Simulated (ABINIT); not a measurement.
```xyz
10
Lattice="2.358 1.362 4.285 -2.358 1.362 4.285 0.000 -2.723 4.285" Properties=species:S:1:pos:R:3 pbc="T T T" subject="Al2O3 (Corundum): zone-centre phonons" method="DFT LDA, scalar-relativistic, plane waves, PseudoDojo norm-conserving pseudopotentials" program="ABINIT 10.8.3" settings_of_one_run="cutoff 36 Ha, 6×6×6 k-mesh, nonlocal form spherical harmonics, fixed occupations, q point (0, 0, 0), field response on, tolvrs 1.00e-10" notes="These are harmonic frequencies at zero temperature: anharmonic shifts and linewidths and thermal expansion are left out." space_group_after_relaxation="R-3c" volume_per_atom="8.26 Å³" highest_optical_zone_centre_mode_no_lo_to_term="758.8 cm⁻¹" lowest_optical_zone_centre_mode="313.7 cm⁻¹" highest_mode_moved_by_the_lo_to_term="902.7 cm⁻¹" mean_high_frequency_dielectric_constant="3.19" largest_born_charge_in_size_third_of_the_trace="2.93 e" mean_static_dielectric_constant="9.74" imaginary_optical_modes_at_the_zone_centre_no_q_mesh_in_this_session="none"
Al    0.000    0.000    4.525
Al    0.000    0.000    1.903
Al    0.000    0.000    8.331
Al    0.000    0.000   10.953
O    -0.916    1.362    7.499
O    -0.721   -1.474    7.499
O     1.637    0.113    7.499
O     0.916   -1.362    5.357
O     0.721    1.474    5.357
O    -1.637   -0.113    5.357
```

Measured cost of this study's runs, whether or not they are used above (ABINIT, LDA, Al2O3, 10 atoms, k-mesh 6×6×6), on shared hosts:

| run | cutoff | hardware | runs | wall time |
| --- | --- | --- | --- | --- |
| single point | 36 Ha | 16 MPI ranks of Arm Neoverse V1 | 2 | 23 s each |
| relax cell and atoms | 44 Ha | 16 MPI ranks of Arm Neoverse V1 | 1 | 2.8 min |
| non-self-consistent bands | 36 Ha | 16 MPI ranks of Arm Neoverse V1 | 1 | 21 s |
| zone-centre linear response | 36 Ha | 16 MPI ranks of Arm Neoverse V1 | 1 | 8.1 min |
| zone-centre analysis | 36 Ha | 1 thread of Arm Neoverse V1 | 1 | 0.51 s |

Each time is that of one step. Some steps read the files of earlier runs, which need not all be listed here.

[Host names and launcher messages were left out of these logs when they were recorded.]

[Logs are printed without paths, hosts, clocks, repeated set-up lines and the standing remarks that a program may print on its own settings, such as how far it seeks lower states.]

[Hosts, paths, dates, database ids (printed as entryN), source tags and the programs' standing remarks are cut or masked in the printed files.]
